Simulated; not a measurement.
The compound is SrMoO3 (Pm-3m).

```
Sr Mo O
1.0
    -4.08058    0.00000    0.00000
     0.00000    0.00000   -4.08058
     0.00000   -4.08058    0.00000
Sr Mo O
1 1 3
Direct
  0.50000 0.50000 0.50000
  0.00000 0.00000 0.00000
  0.50000 0.00000 0.00000
  0.00000 0.50000 0.00000
  0.00000 0.00000 0.50000
```

The cell and positions are those that the Materials Project relaxed with its own functionals (PBE, PBE+U or r2SCAN), kept fixed. The program's search for lower electronic states was switched off, so nothing shows that the state found is the lowest. PAW set soft_2, made with PBE.

A constrained-RPA run (non-magnetic LDA; Mo t2g + anion p, bands v10 to c2, 6×6×6 mesh, medium accuracy) builds 12 functions on bands 9.4 eV wide, with 20.0 electrons in the window. The bare on-site interaction is 14.4 eV and the bare J 0.61 eV.

Q: What U and J survive the screening?

On the Mo t2g shell, U = 4.95 eV (34 % of the bare value), U′ = 4.06 eV, J = 0.45 eV.

The parent state is non-magnetic and the interaction static (zero frequency); U depends on the window and the orbitals, so it belongs to this model alone. A window that holds the anion p bands defines a model with explicit ligands; its U belongs to that model and is not the U of DFT+U.

The run (SCF and constrained RPA, LDA, SrMoO3, 5 atoms, k-mesh 6×6×6, cutoff 420 eV, screening k-mesh 6×6×6) took 7.5 min on 8 threads of Arm Neoverse V2, shared host.

[Paths, hosts, dates, memory and timing lines, banners, echoed tables and standing remarks are left out of the program output.]

[Logs are printed without paths, hosts, clocks, repeated set-up lines and the standing remarks that a program may print on its own settings, such as how far it seeks lower states.]

[Runs of the session that timed out or met a known fault of the program may be left out.]

[Hosts, paths, dates, database ids (printed as entryN), source tags and the programs' standing remarks are cut or masked in the printed files.]
